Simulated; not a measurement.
# From PBEsol to G0W0: Ta3SBr7 (layers cut from the bulk crystal), part 3 of 3

Wanted: the gap of Ta3SBr7 (layers cut from the bulk crystal) with a many-body correction, and the time that it takes.

PBEsol, then G0W0 on it, plane waves, PAW. Known limits of the many-body steps: finite bands, screening cutoff and k mesh; no spin-orbit coupling in G0W0; screening cutoff under 40 eV in some runs.

So far. Step 3 (Bands along the symmetry lines): Over mesh and path the gap is 0.875 eV, direct, at k = (0.500, 0.000, 0.000). On the 3×3×1 mesh alone the same run gives 0.946 eV, so that mesh misses an edge of PBEsol: 0.946 − 0.875 = +0.071 eV. The program's warnings for this run: structure snapped to symmetry. Step 4 (One-shot GW): Over all 3 irreducible mesh points the G0W0 gap is 1.925 eV, from k = (0.333, 0.333, 0.000) to k = (0.000, 0.333, 0.000). The PBEsol gap of this run on the mesh is 0.946 eV.

**5. Spin-orbit coupling in PBEsol**

This run has two-component orbitals with spin-orbit coupling.

This step: DFT, PBEsol with spin-orbit coupling, plane waves, PAW.

input.yaml reads:

```yaml
crystal:
  lattice:
    - [6.9677561323, 0.0006758079, 0.0]
    - [-3.4844726573, 6.0339105293, 0.0]
    - [0.0, 0.0, 30.1]
  atoms:
    - { symbol: S, position: [0.3556310482, 0.6443689518, 0.4427540215] }
    - { symbol: Br, position: [0.3621912545, 0.1476464251, 0.453756065] }
    - { symbol: Br, position: [0.8523535749, 0.6378087455, 0.453756065] }
    - { symbol: Br, position: [0.8523606638, 0.1476393362, 0.4537533043] }
    - { symbol: Ta, position: [0.2198581253, 0.7801418747, 0.5004988422] }
    - { symbol: Ta, position: [0.627176084, 0.7801413675, 0.500498784] }
    - { symbol: Ta, position: [0.2198586325, 0.372823916, 0.500498784] }
    - { symbol: Br, position: [0.02229874, 0.97770126, 0.5464805061] }
    - { symbol: Br, position: [0.0156077695, 0.4743577109, 0.557244371] }
    - { symbol: Br, position: [0.5256422891, 0.9843922305, 0.557244371] }
    - { symbol: Br, position: [0.5256387583, 0.4743612417, 0.5572459785] }
  periodic: [true, true, false]
kpoints:
  mp_grid: { grid: [3, 3, 1] }
  band_path:
    path: [[0.0, 0.0, 0.0], [0.5, 0.0, 0.0], [0.3333333333, 0.3333333333, 0.0]]
    npoints: 1
hamiltonian:
  xc: pbesol
scf:
  occupations: { method: fermi_dirac, width: 0.02 }
  n_extra_bands: 14
magnetization:
  noncollinear: true
  spin_orbit: true
output:
  eigenvalues: true
  forces: true
  stress: true
```

Command:

```bash
> dft run input.yaml --threads 8 --pin off --max-ram 17510MiB --backend cpu --events-out ev --progress --plain --runs-dir out
```

Numbers of over 12 decimals in the logs are rounded to 6 here.

Log:

```text
[...]
non-collinear run that drives no moment, with spin-orbit: no starting moment large enough to seed its density (crystal.atoms[].spin), no starting occupations that ask for one, no magnetisation constraint and no magnetic field, so the semilocal B_xc is pinned to zero
Crystal: 11 atoms, lattice volume = 1265.560 Å³
Basis set: ecut = 420 eV, 24779 PW (Γ), exchange–correlation on 96×96×432 points (8 copies of the dense FFT grid, shifted against one another)
Bands: 108, of which v1, the nominal top of the filled ones, is band 94 counted from 1 (93 counted from 0)
Symmetry: 6 space group operations + 6 with time reversal
[...]
k-points: 3 of 9 (time reversal used)
Projection manifold: j_resolved (fully-relativistic pseudo-atomic orbitals)
[...]
SCF iter   1: F=—  HF=-49540.991730 eV  |F-HF|=—  |Δ(HF+E_count)|=         —  Δρ=1.64e-2  dr2=8.39e0  dr2_m=0.00e0 (ungated)  ethr=3.10e-3  |M|=0.00e0 ∫|m|=0.00e0 μB  |m|>n=0.0e0 m-floor=0.0e0 τ_xc=0.0e0  β_m=0.30  ⟨swp⟩=11.3  Hψ=2277  notcnv=0  defer=1
[...]
spin=Noncollinear: Resta preconditioning applied to the charge; magnetization (m_x, m_y, m_z) channels mix plain (no charge-response kernel on spin).
SCF iter   2: F=—  HF=-49539.333019 eV  |F-HF|=—  |Δ(HF+E_count)|=    1.66e0  Δρ=1.02e-2  dr2=1.49e0  dr2_m=0.00e0 (ungated)  ethr=3.10e-3  |M|=0.00e0 ∫|m|=0.00e0 μB  |m|>n=0.0e0 m-floor=0.0e0 τ_xc=0.0e0  β_m=0.37  ⟨swp⟩=3.3  Hψ=580  notcnv=0  defer=26
[...]
site 7: m = (+0.0000, +0.0000, +0.0000) μB, |m| = 0.0000 μB  (R = 1.14 Å)
  site 8: m = (+0.0000, +0.0000, +0.0000) μB, |m| = 0.0000 μB  (R = 1.05 Å)
  site 9: m = (+0.0000, +0.0000, +0.0000) μB, |m| = 0.0000 μB  (R = 1.05 Å)
  site 10: m = (+0.0000, +0.0000, +0.0000) μB, |m| = 0.0000 μB  (R = 1.05 Å)
Free energy (F): -49538.924357 eV
[...]
Internal energy: -49538.924357 eV  (E = F + TS)
E sigma→0 (E₀):  -49538.924357 eV
Fermi energy:    -4.623929 eV
[...]
--- Forces (eV/Å), atoms counted from 1 ---
  atom   1  S      0.00000000    -0.00000000    -0.04954246
  atom   2  Br    -0.00885823    -0.00511546    -0.03141377
  atom   3  Br    -0.00000100     0.01022918    -0.03141377
  atom   4  Br     0.00885923    -0.00511373    -0.03141377
  atom   5  Ta    -0.00729456     0.00421056    -0.00928689
  atom   6  Ta     0.00729373     0.00421199    -0.00928689
  atom   7  Ta     0.00000082    -0.00842255    -0.00928689
  atom   8  Br     0.00000000     0.00000000     0.02975736
  atom   9  Br     0.00573273     0.00331054     0.04730614
  atom  10  Br     0.00000065    -0.00661996     0.04730614
  atom  11  Br    -0.00573338     0.00330942     0.04730614
  max |Σ_I F_I| component: 3.13e-5 eV/Å
--- 2D stress c σ (N/m, compression-positive) ---
        0.881135      -0.000000       0.000000
       -0.000000       0.881135       0.000000
        0.000000       0.000000       0.000000
  P = ½ c Tr σ = 0.8811 N/m
--- Band table (eV) ---
  k-point 0: bands = [... 90 lower, -5.2449, -5.2449, -5.2305, -5.2305, -4.0787, -4.0787, -3.1767, -3.1767, ... 10 higher]
  k-point 1: bands = [... 90 lower, -5.2249, -5.1851, -5.1267, -5.0956, -4.1653, -4.1074, -3.1513, -3.1402, ... 10 higher]
  k-point 2: bands = [... 90 lower, -5.2347, -5.2298, -5.1014, -5.0833, -4.1032, -4.1002, -3.3560, -3.1413, ... 10 higher]
  ° read free of the cell's end (the report's vacuum.weakly_bound_levels)
[key lines of the parts left out:]
SCF converged after 10 iterations
Magnetization: |M| = 0.0000 μB,  M = (+0.0000, +0.0000, +0.0000) μB
```

Wall time 52 s (8 threads of Arm Neoverse V2, shared host); peak memory 6.3 GiB; 6.7 min of CPU time.

Numbers from this step:

```yaml
gap: 0.8825 eV
valence_top_at: M
conduction_bottom_at: M
least_direct_gap: 0.8825 eV
cell_height: 30.1 Å
thickness_between_outer_atoms: 3.446 Å
ionisation_potential_top_face: 4.615 eV
electron_affinity_top_face: 3.733 eV
```

Over mesh and listed points the gap is 0.882 eV, direct, at k = (0.500, 0.000, 0.000). On the 3×3×1 mesh alone the same run gives 0.918 eV, so that mesh misses an edge of PBEsol+SOC: 0.918 − 0.882 = +0.036 eV. PBEsol+SOC against PBEsol: 0.882 − 0.875 = +0.007 eV, with the same mesh, set of files (read in its fully relativistic form for the spin-orbit run) and cutoff, and both edges at the same k points. The spin-orbit run sees mesh and listed points alone, so its gap is an upper bound: the coupling can move an edge off these points, the more so as this crystal has no centre of inversion, and the change over the zone, its sign included where it is small, is not known. The program's warnings for this run: structure snapped to symmetry.

**6. Side by side**

Each gap is the least one over the points named; times are wall times on shared hosts, not benchmarks. A G0W0 time includes the run's own self-consistent start. Runs with listed points see these and the mesh alone, so an edge that moves elsewhere is missed. Rows marked * are further runs, not shown as steps, whose inputs differ from the G0W0 step on the same start in the columns given; solver thresholds can differ too. Rows marked ? have an edge level that the program doubts.

```csv
level,mesh,"files, cutoff","bands summed, screening",points,gap (eV),valence top,conduction bottom,least direct gap (eV),time
PBEsol,3×3×1,"soft_2 PAW, 420 eV",-,mesh and path,0.875,"(0.500, 0.000, 0.000)","(0.500, 0.000, 0.000)",0.875,16 s
PBEsol+SOC,3×3×1,"soft_2 PAW, 420 eV",-,mesh and listed points,0.882,"(0.500, 0.000, 0.000)","(0.500, 0.000, 0.000)",0.882,52 s
G0W0@PBEsol*?,3×3×1,"soft_2 PAW, 420 eV","472, 28 eV",all 3 irreducible mesh points,2.165,"(0.333, 0.333, 0.000)","(0.000, 0.333, 0.000)",2.191,2.1 min
G0W0@PBEsol?,3×3×1,"soft_2 PAW, 420 eV","1063, 50 eV",all 3 irreducible mesh points,1.925,"(0.333, 0.333, 0.000)","(0.000, 0.333, 0.000)",1.981,8.7 min
```

**7. Summary of results**

```yaml
pbesol_gap_over_mesh_and_path: 0.875 eV, direct, at k = (0.500, 0.000, 0.000)
g0w0_pbesol_gap_over_all_3_irreducible_mesh_points: 1.925 eV, from k = (0.333, 0.333, 0.000) to k = (0.000, 0.333, 0.000)
pbesol_soc_gap_over_mesh_and_listed_points: 0.882 eV
gw_settings: 3×3×1 mesh, 1016 empty bands, screening to 50 eV
known_limits: finite bands, screening cutoff and k mesh; no spin-orbit coupling in G0W0; screening cutoff under 40 eV in some runs
```

What this shows: Over all 3 irreducible mesh points the G0W0 gap is 1.925 eV, from k = (0.333, 0.333, 0.000) to k = (0.000, 0.333, 0.000). The PBEsol gap of this run on the mesh is 0.946 eV. The two states that bound the G0W0 gap lie that far apart at the start, so the correction of the gap is 1.925 − 0.946 = +0.979 eV. The valence state moves by −5.265 − (−5.097) = −0.168 eV and the conduction state by −3.340 − (−4.151) = +0.811 eV, on the run's own scale; how far single levels stand from their limit in bands is not shown. Over mesh and path, PBEsol puts the valence top at k = (0.500, 0.000, 0.000) and conduction bottom at k = (0.500, 0.000, 0.000), where no G0W0 correction was computed. The G0W0 gap over the whole zone is therefore not known from this run; at its settings it can only be equal to or under the 1.925 eV found, and no correction is carried over from another point. For the start itself the gap is 0.875 eV over mesh and path and 0.946 eV on the mesh of the G0W0 run. From 472 bands and 28 eV to 1063 bands and 50 eV the gap moves by 1.925 − 2.165 = −0.240 eV; bands and screening cutoff rise together, so their parts are not told apart. Two runs can't test a law of convergence, so the limit is not known. PBEsol+SOC against PBEsol: 0.882 − 0.875 = +0.007 eV, with the same mesh, set of files (read in its fully relativistic form for the spin-orbit run) and cutoff, and both edges at the same k points. The spin-orbit run sees mesh and listed points alone, so its gap is an upper bound: the coupling can move an edge off these points, the more so as this crystal has no centre of inversion, and the change over the zone, its sign included where it is small, is not known. What spin-orbit coupling does to the G0W0 levels was not computed, so no sum with the G0W0 gap is formed. For the G0W0 step: the program's warnings for this run: structure snapped to symmetry. The program marks 8 of the 18 corrected levels as in doubt (energies apart, Σc rises), among them the conduction bottom. For the further run with 472 bands on the 3×3×1 mesh, the program warns: structure snapped to symmetry. The G0W0 runs are scalar-relativistic. No pair of G0W0 runs that differ in the mesh alone is shown (3×3×1 is a supercell whose nearest images lie 21 Å apart), so the error from the mesh is not known here. G0W0 is shown with one set of atomic data (soft_2 PAW), so the error from the files is not known here. A screening cutoff under 40 eV is crude: G0W0@PBEsol with 472 bands at 28 eV.

[Paths, hosts, dates, memory and timing lines, banners, echoed tables and standing remarks are left out of the program output.]

[Logs are printed without paths, hosts, clocks, repeated set-up lines and the standing remarks that a program may print on its own settings, such as how far it seeks lower states.]

[Runs of the session that timed out or met a known fault of the program may be left out.]

[Cells called generated may have been cut or substituted from an entry of the Crystallography Open Database or the Materials Project.]

[Hosts, paths, dates, database ids (printed as entryN), source tags and the programs' standing remarks are cut or masked in the printed files.]
